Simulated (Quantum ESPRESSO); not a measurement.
# PbI2 (P-3m1): phonons by level of theory, part 2 of 2

Wanted: the same phonon run on PbI2 (P-3m1) at several levels.

Quantum ESPRESSO 7.5; DFT LDA, scalar-relativistic, plane waves, PseudoDojo norm-conserving pseudopotentials.

So far, highest mode moved by the LO-TO term (cm⁻¹): step 7 (modes along a direction of q (1 0 0)) 113; step 8 (q direction 0×0×1) 126; step 9 (q direction 1×1×1) 123.

## 13. Modes with the sum rule, PBE, PseudoDojo NC

Input file dynmat.in:

```
&input
   fildyn = 'g.dyn'
   asr = 'crystal'
   fileig = 'dynmat.eig'
   lperm = .true.
/
```

Command:

```
dynmat.x -in dynmat.in > dynmat.out
```

Elapsed: 0.62 s, on 1 thread of Intel Xeon 6975P-C (Granite Rapids), shared host.

This step gave:

```yaml
lowest_optical_zone_centre_mode: 54.01 cm⁻¹
mean_static_dielectric_constant: 16.14
```

Unit eigenvectors of the mass-weighted matrix after the sum rule; no LO-TO term. The modes at Γ (shares of kinetic energy by element, %):

```
mode  frequency (cm⁻¹)  symmetry  Pb %  I %
   1               0.0  acoustic    45   55
   2               0.0  acoustic    45   55
   3               0.0  acoustic    45   55
   4              54.0        Eu    55   45
   5              54.0        Eu    55   45
   6              70.1        Eg     0  100
   7              70.1        Eg     0  100
   8              83.8       A1g     0  100
   9             107.8       A2u    55   45
```

Displacements in mode 4 (54.0 cm⁻¹), the largest set to 1:
```
Pb1 -0.05  1.00  0.00
I2   0.04 -0.82  0.00
I3   0.04 -0.82  0.00
```

Displacements in mode 7 (70.1 cm⁻¹), the largest set to 1:
```
Pb1  0.00  0.00  0.00
I2   0.08  1.00  0.00
I3  -0.08 -1.00  0.00
```

With PBE and PseudoDojo NC the highest optical mode lies at 108 cm⁻¹, -7.1 % from the first level, in a cell 25.2 % larger.

## 14. Check by a frozen phonon, PBE, PseudoDojo NC

The atoms are moved along one mode, by 0.015 Å at most in any Cartesian component, and the restoring forces give its frequency without the response code: a check of the response kernel of this functional.

Input file frozen.in:

```
&control
   calculation = 'scf'
   prefix = 'x'
   outdir = './tmp'
   pseudo_dir = './pseudo'
   tprnfor = .true.
/
&system
   ibrav = 0
   nat = 3
   ntyp = 2
   ecutwfc = 70.0
   occupations = 'fixed'
   nbnd = 16
/
&electrons
   conv_thr = 1.0d-11
   mixing_beta = 0.7
   electron_maxstep = 100
/
ATOMIC_SPECIES
 Pb    207.2000  Pb.upf
 I     126.9045  I.upf
CELL_PARAMETERS angstrom
     4.672865785    0.000000000    0.000000000
    -2.336432893    4.046820478    0.000000000
     0.000000000    0.000000000    7.769625064
ATOMIC_POSITIONS crystal
 Pb     0.000000000   0.000000000   0.001930595
 I      0.333333333   0.666666667   0.237697084
 I      0.666666667   0.333333333   0.759150499
K_POINTS automatic
 6 6 4 0 0 0
```

Command:

```
OMP_NUM_THREADS=1 mpirun -n 4 pw.x -nk 4 -in frozen.in > frozen.out
```

Elapsed: 15 s, on 4 MPI ranks.

Read from the output:

```
gap on the k-mesh              : 2.431 eV
frequency from the forces      : 107.8 cm⁻¹
frequency from linear response : 107.8 cm⁻¹
```

The forces give 107.8 cm⁻¹ against 107.8 cm⁻¹ from linear response after the sum rule.

## 15. A frozen mode, PBE, PseudoDojo NC

frozen.in, as its differences from that of step 14:

```diff
@@ -28,5 +28,5 @@
 ATOMIC_POSITIONS crystal
- Pb     0.000000000   0.000000000   0.001930595
- I      0.333333333   0.666666667   0.237697084
- I      0.666666667   0.333333333   0.759150499
+ Pb     0.001708657   0.003706614   0.000000000
+ I      0.331938062   0.663640381   0.239273293
+ I      0.665271395   0.330307047   0.760726707
 K_POINTS automatic
```

Run time: 39 s. Hardware: 4 MPI ranks.

Numbers from this step:

| Property | Result |
| --- | --- |
| frequency from the forces | 54 cm⁻¹ |
| frequency from linear response | 54 cm⁻¹ |

The forces give 54.0 cm⁻¹ against 54.0 cm⁻¹ from linear response after the sum rule.

## 16. Modes along a direction of q (0 0 1)

Input file dynmat.in:

```
&input
   fildyn = 'g.dyn'
   asr = 'crystal'
   fileig = 'dynmat.eig'
   q(1) = 0.0
   q(2) = 0.0
   q(3) = 1.0
/
```

Command:

```
dynmat.x -in dynmat.in > dynmat.out
```

Wall time 0.62 s (1 thread).

Numbers from this step:

- highest mode moved by the LO-TO term: 114.8 cm⁻¹

Zone-centre frequencies as printed; negative means imaginary. Modes:

```
mode  frequency (cm⁻¹)
   1                 0
   2                 0
   3                 0
   4             54.01
   5             54.01
   6             70.12
   7             70.12
   8             83.78
   9             114.8
```

The field moves one mode, from 108 to 115 cm⁻¹; the others stay.

## 17. Relaxing the cell and atoms, PBEsol, PseudoDojo NC

The potential files change with the level, under the same file names as before.

This step: DFT PBEsol, scalar-relativistic, plane waves, PseudoDojo norm-conserving pseudopotentials (Quantum ESPRESSO 7.5).

Input file relax.in:

```
&control
   calculation = 'vc-relax'
   prefix = 'x'
   outdir = './tmp'
   pseudo_dir = './pseudo'
   tprnfor = .true.
   tstress = .true.
   forc_conv_thr = 2.0d-05
   etot_conv_thr = 1.0d-07
   nstep = 40
/
&system
   ibrav = 0
   nat = 3
   ntyp = 2
   ecutwfc = 84
   occupations = 'fixed'
   nbnd = 16
/
&electrons
   conv_thr = 1.0d-11
   mixing_beta = 0.7
   electron_maxstep = 100
/
&ions
/
&cell
   press_conv_thr = 0.2
/
ATOMIC_SPECIES
 Pb    207.2000  Pb.upf
 I     126.9045  I.upf
CELL_PARAMETERS angstrom
     4.469506211    0.000000000    0.000000000
    -2.234753106    3.870705921    0.000000000
     0.000000000    0.000000000    6.782067621
ATOMIC_POSITIONS crystal
 Pb     0.000000000   0.000000000   0.000000000
 I      0.333333333   0.666666667   0.274801388
 I      0.666666667   0.333333333   0.725198612
K_POINTS automatic
 6 6 4 0 0 0
```

Command:

```
OMP_NUM_THREADS=1 mpirun -n 4 pw.x -nk 4 -in relax.in > relax.out
```

Wall time 3.2 min (4 MPI ranks).

The steps of the relaxation (22 of 24):

```
step  energy less that of the first step (eV)  largest force (eV/Å)  pressure (GPa)  volume (Å³)
   1                                   0.0000                0.0799            1.23       117.33
   2                                  -0.0053                0.0403            0.99       118.07
   3                                  -0.0098                0.0007            0.75       118.88
   4                                  -0.0143                0.0520            0.42       120.11
   5                                  -0.0168                0.1104            0.03       121.76
   6                                  -0.0175                0.1154           -0.03       122.19
   8                                  -0.0194                0.1055           -0.10       123.04
   9                                  -0.0209                0.0896           -0.11       123.60
  10                                  -0.0226                0.0625           -0.10       124.33
  11                                  -0.0239                0.0190           -0.05       125.32
  12                                  -0.0241                0.0007           -0.02       125.64
  13                                  -0.0242                0.0041            0.00       125.67
  14                                  -0.0242                0.0082            0.01       125.68
  15                                  -0.0243                0.0119            0.03       125.67
  16                                  -0.0245                0.0151            0.04       125.68
  17                                  -0.0246                0.0174            0.06       125.70
  19                                  -0.0250                0.0134            0.06       125.93
  20                                  -0.0251                0.0079            0.04       126.07
  21                                  -0.0251                0.0022            0.01       126.20
  22                                  -0.0251                0.0001            0.00       126.25
  23                                  -0.0251                0.0000            0.00       126.25
  24                                  -0.0255                0.0001            0.00       126.25
```

```
conventional cell, symmetrised  before  after  change
                         a (Å)   4.470  4.542  +1.6 %
                         b (Å)   4.470  4.542  +1.6 %
                         c (Å)   6.782  7.065  +4.2 %
              volume (Å³/atom)   39.11  42.08  +7.6 %
```

The atoms that moved most (Å, as changes of fractional coordinates times the final cell):

```
atom     dx     dy      dz  length
  I3  0.000  0.000   0.078   0.078
  I2  0.000  0.000  -0.078   0.078
```

The relaxed structure:

```cif
data_structure
_symmetry_space_group_name_H-M 'P 1'
_symmetry_Int_Tables_number 1
_cell_length_a 4.5424
_cell_length_b 4.5424
_cell_length_c 7.0651
_cell_angle_alpha 90.000
_cell_angle_beta 90.000
_cell_angle_gamma 120.000
_cell_volume 126.25
loop_
_atom_site_label
_atom_site_type_symbol
_atom_site_fract_x
_atom_site_fract_y
_atom_site_fract_z
_atom_site_occupancy
Pb1 Pb 0.00000 0.00000 0.00000 1
I2 I 0.33333 0.66667 0.26378 1
I3 I 0.66667 0.33333 0.73622 1
```

Read from the output:

* volume per atom: 42.08 Å³
* pressure: -0.001333 GPa
* gap on the k-mesh: 2.157 eV

The volume changes by +7.6 % from the cell with which this run began.

## 18. Self-consistent run for the response, PBEsol, PseudoDojo NC

Input file scf.in:

```
&control
   calculation = 'scf'
   prefix = 'x'
   outdir = './tmp'
   pseudo_dir = './pseudo'
   tprnfor = .true.
   tstress = .true.
/
&system
   ibrav = 0
   nat = 3
   ntyp = 2
   ecutwfc = 70.0
   occupations = 'fixed'
   nbnd = 16
/
&electrons
   conv_thr = 1.0d-12
   mixing_beta = 0.7
   electron_maxstep = 100
/
ATOMIC_SPECIES
 Pb    207.2000  Pb.upf
 I     126.9045  I.upf
CELL_PARAMETERS angstrom
     4.542423418    0.000000000    0.000000000
    -2.271211709    3.933854074    0.000000000
     0.000000000    0.000000000    7.065146113
ATOMIC_POSITIONS crystal
 Pb     0.000000000   0.000000000   0.000000000
 I      0.333333333   0.666666667   0.263782026
 I      0.666666667   0.333333333   0.736217974
K_POINTS automatic
 6 6 4 0 0 0
```

Command:

```
OMP_NUM_THREADS=1 mpirun -n 4 pw.x -nk 4 -in scf.in > scf.out
```

It took 11 s on 4 MPI ranks.

This step gave:

```
pressure : 6.67e-4 GPa
```

## 19. Zone-centre response, PBEsol, PseudoDojo NC

It starts from a fresh copy of the ground state of step 18.

Input file ph.in:

```
phonons
&inputph
   prefix = 'x'
   outdir = './tmp'
   fildyn = 'g.dyn'
   tr2_ph = 1.0d-18
   epsil = .true.
/
0.000000000000 0.000000000000 0.000000000000
```

Command:

```
OMP_NUM_THREADS=1 mpirun -n 4 ph.x -nk 4 -in ph.in > ph.out
```

Run time: 5.1 min. Hardware: 4 MPI ranks.

Read from the output:

| Quantity | Value |
| --- | --- |
| miss of the charge sum rule | 0.02397 e |
| largest acoustic frequency at the zone centre before the sum rule | -3.25 cm⁻¹ |
| highest optical zone-centre mode (no LO-TO term) | 113.4 cm⁻¹ |
| lowest optical zone-centre mode | 63.15 cm⁻¹ |
| mean high-frequency dielectric constant | 6.217 |
| largest Born charge in size (third of the trace) | 3.284 e |

Born charge (rows field, columns displacement), before the sum rule (e), principal values of the symmetric part by kind of site:

```
atom  atoms with these values    low  middle   high   mean
 Pb1                        1   1.76    4.04   4.04   3.28
  I2                        2  -2.03   -2.03  -0.88  -1.65
```

In full for Pb1:

```
4.04 0.00 0.00
0.00 4.04 0.00
0.00 0.00 1.76
```

The acoustic modes at Γ come out as far as 3.2 cm⁻¹ from zero, where they should vanish, a small numerical error; the Born charges miss their sum rule by 0.024 e, which is fair.

## 20. Modes with the sum rule, PBEsol, PseudoDojo NC

Input file dynmat.in:

```
&input
   fildyn = 'g.dyn'
   asr = 'crystal'
   fileig = 'dynmat.eig'
   lperm = .true.
/
```

Command:

```
dynmat.x -in dynmat.in > dynmat.out
```

Elapsed: 0.71 s, on 1 thread.

This step gave:

```yaml
lowest_optical_zone_centre_mode: 63.11 cm⁻¹
mean_static_dielectric_constant: 15.88
```

Unit eigenvectors of the mass-weighted matrix after the sum rule; no LO-TO term. Modes at Γ, with each element's share of the kinetic energy:

```
mode  frequency (cm⁻¹)  symmetry  Pb %  I %
   1               0.0  acoustic    45   55
   2               0.0  acoustic    45   55
   3               0.0  acoustic    45   55
   4              63.1        Eu    55   45
   5              63.1        Eu    55   45
   6              76.4        Eg     0  100
   7              76.4        Eg     0  100
   8              90.5       A1g     0  100
   9             113.4       A2u    55   45
```

With PBEsol and PseudoDojo NC the highest optical mode lies at 113 cm⁻¹, -2.2 % from the first level, in a cell 7.6 % larger.

## 21. A frozen mode, PBEsol, PseudoDojo NC

Input file frozen.in:

```
&control
   calculation = 'scf'
   prefix = 'x'
   outdir = './tmp'
   pseudo_dir = './pseudo'
   tprnfor = .true.
/
&system
   ibrav = 0
   nat = 3
   ntyp = 2
   ecutwfc = 70.0
   occupations = 'fixed'
   nbnd = 16
/
&electrons
   conv_thr = 1.0d-11
   mixing_beta = 0.7
   electron_maxstep = 100
/
ATOMIC_SPECIES
 Pb    207.2000  Pb.upf
 I     126.9045  I.upf
CELL_PARAMETERS angstrom
     4.542423418    0.000000000    0.000000000
    -2.271211709    3.933854074    0.000000000
     0.000000000    0.000000000    7.065146113
ATOMIC_POSITIONS crystal
 Pb     0.000000000   0.000000000   0.002123098
 I      0.333333333   0.666666667   0.262048651
 I      0.666666667   0.333333333   0.734484599
K_POINTS automatic
 6 6 4 0 0 0
```

Command:

```
OMP_NUM_THREADS=1 mpirun -n 4 pw.x -nk 4 -in frozen.in > frozen.out
```

Elapsed: 11 s, on 4 MPI ranks.

Read from the output:

* gap on the k-mesh: 2.159 eV
* frequency from the forces: 113.4 cm⁻¹
* frequency from linear response: 113.4 cm⁻¹

The forces give 113.4 cm⁻¹ against 113.4 cm⁻¹ from linear response after the sum rule.

## 22. A frozen mode, PBEsol, PseudoDojo NC

frozen.in, as its differences from that of step 21:

```diff
@@ -28,5 +28,5 @@
 ATOMIC_POSITIONS crystal
- Pb     0.000000000   0.000000000   0.002123098
- I      0.333333333   0.666666667   0.262048651
- I      0.666666667   0.333333333   0.734484599
+ Pb     0.004165626   0.001726847   0.000000000
+ I      0.329932709   0.665256677   0.263782026
+ I      0.663266043   0.331923344   0.736217974
 K_POINTS automatic
```

Wall time 29 s (4 MPI ranks); 1.9 min of CPU time.

Read from the output:

* gap on the k-mesh: 2.158 eV
* frequency from the forces: 63.3 cm⁻¹
* frequency from linear response: 63.1 cm⁻¹

The forces give 63.3 cm⁻¹ against 63.1 cm⁻¹ from linear response after the sum rule.

## 23. The LO-TO splitting (0 0 1)

Input file dynmat.in:

```
&input
   fildyn = 'g.dyn'
   asr = 'crystal'
   fileig = 'dynmat.eig'
   q(1) = 0.0
   q(2) = 0.0
   q(3) = 1.0
/
```

Command:

```
dynmat.x -in dynmat.in > dynmat.out
```

It took 0.65 s on 1 thread.

This step gave:

```yaml
highest_mode_moved_by_the_lo_to_term: 122.4 cm⁻¹
```

Zone-centre frequencies as printed; negative means imaginary. Modes:

```
mode  frequency (cm⁻¹)
   1                 0
   2                 0
   3                 0
   4             63.11
   5             63.11
   6             76.39
   7             76.39
   8              90.5
   9             122.4
```

The field moves one mode, from 113 to 122 cm⁻¹; the others stay.

## 24. The ladder

Crystal sum rule. Levels:

```
functional                  potentials  ecutwfc (Ry)  k mesh  volume (Å³/atom)  pressure (GPa)  gap (eV)  optical mode 1 (cm⁻¹)  optical mode 2 (cm⁻¹)  optical mode 3 (cm⁻¹)  optical mode 4 (cm⁻¹)  optical mode 5 (cm⁻¹)  optical mode 6 (cm⁻¹)  mean ε∞  CPU time (s)
       LDA  PseudoDojo norm-conserving            70   6x6x4             39.11               0     1.909                  66.79                  66.79                  81.22                  81.22                  97.49                    116    7.065          1084
       PBE  PseudoDojo norm-conserving            70   6x6x4             48.98               0      2.43                  54.01                  54.01                  70.12                  70.12                  83.78                  107.8    5.054          1691
    PBEsol  PseudoDojo norm-conserving            70   6x6x4             42.08               0     2.157                  63.11                  63.11                  76.39                  76.39                   90.5                  113.4    6.217          1257
```

## 25. Summary of results

| Property | Result |
| --- | --- |
| space group after relaxation | P-3m1 |
| volume per atom | 39.1 Å³ |
| gap on the k-mesh | 1.91 eV |
| highest optical zone-centre mode (no LO-TO term) | 116.0 cm⁻¹ |
| lowest optical zone-centre mode | 66.8 cm⁻¹ |
| highest mode moved by the LO-TO term | 126.2 cm⁻¹ |
| mean high-frequency dielectric constant | 7.06 |
| largest Born charge in size (third of the trace) | 3.41 e |
| mean static dielectric constant | 16.7 |
| imaginary optical modes at the zone centre, first level (no q mesh in this session) | none |
| highest listed optical mode, LDA with PseudoDojo NC | 116.0 cm⁻¹ |
| highest listed optical mode, PBE with PseudoDojo NC | 107.8 cm⁻¹ |
| highest listed optical mode, PBEsol with PseudoDojo NC | 113.4 cm⁻¹ |

**Reading.** Counted from their means, the levels span 22.7 % in volume and 7.3 % in the highest listed mode. Levels with a larger cell give a softer mode. ε∞ runs from 5.054 to 7.065 over the levels. At the LDA level the optical modes of PbI2 (P-3m1) at the zone centre (no LO-TO term) run from 67 to 116 cm⁻¹. Along the directions run, the highest mode that the macroscopic field moves lies at 126 cm⁻¹. Lattice motion raises the mean dielectric constant from 7.065 to 16.71. The Born charge of I is -1.711 e against a formal charge of -1: displacements drive charge along the bonds, a mark of mixed ionic and covalent bonding and of large LO-TO splittings. Of the 6 optical modes, 3 are infrared active alone and 3 are Raman active alone; inversion symmetry keeps the two sets apart. These are harmonic frequencies at zero temperature: anharmonic shifts and linewidths and thermal expansion are left out. Spin-orbit coupling is left out, which can matter for the heavy elements here.

[Host names and launcher messages were left out of these logs when they were recorded.]

[Logs are printed without paths, hosts, clocks, repeated set-up lines and the standing remarks that a program may print on its own settings, such as how far it seeks lower states.]

[Hosts, paths, dates, database ids (printed as entryN), source tags and the programs' standing remarks are cut or masked in the printed files.]
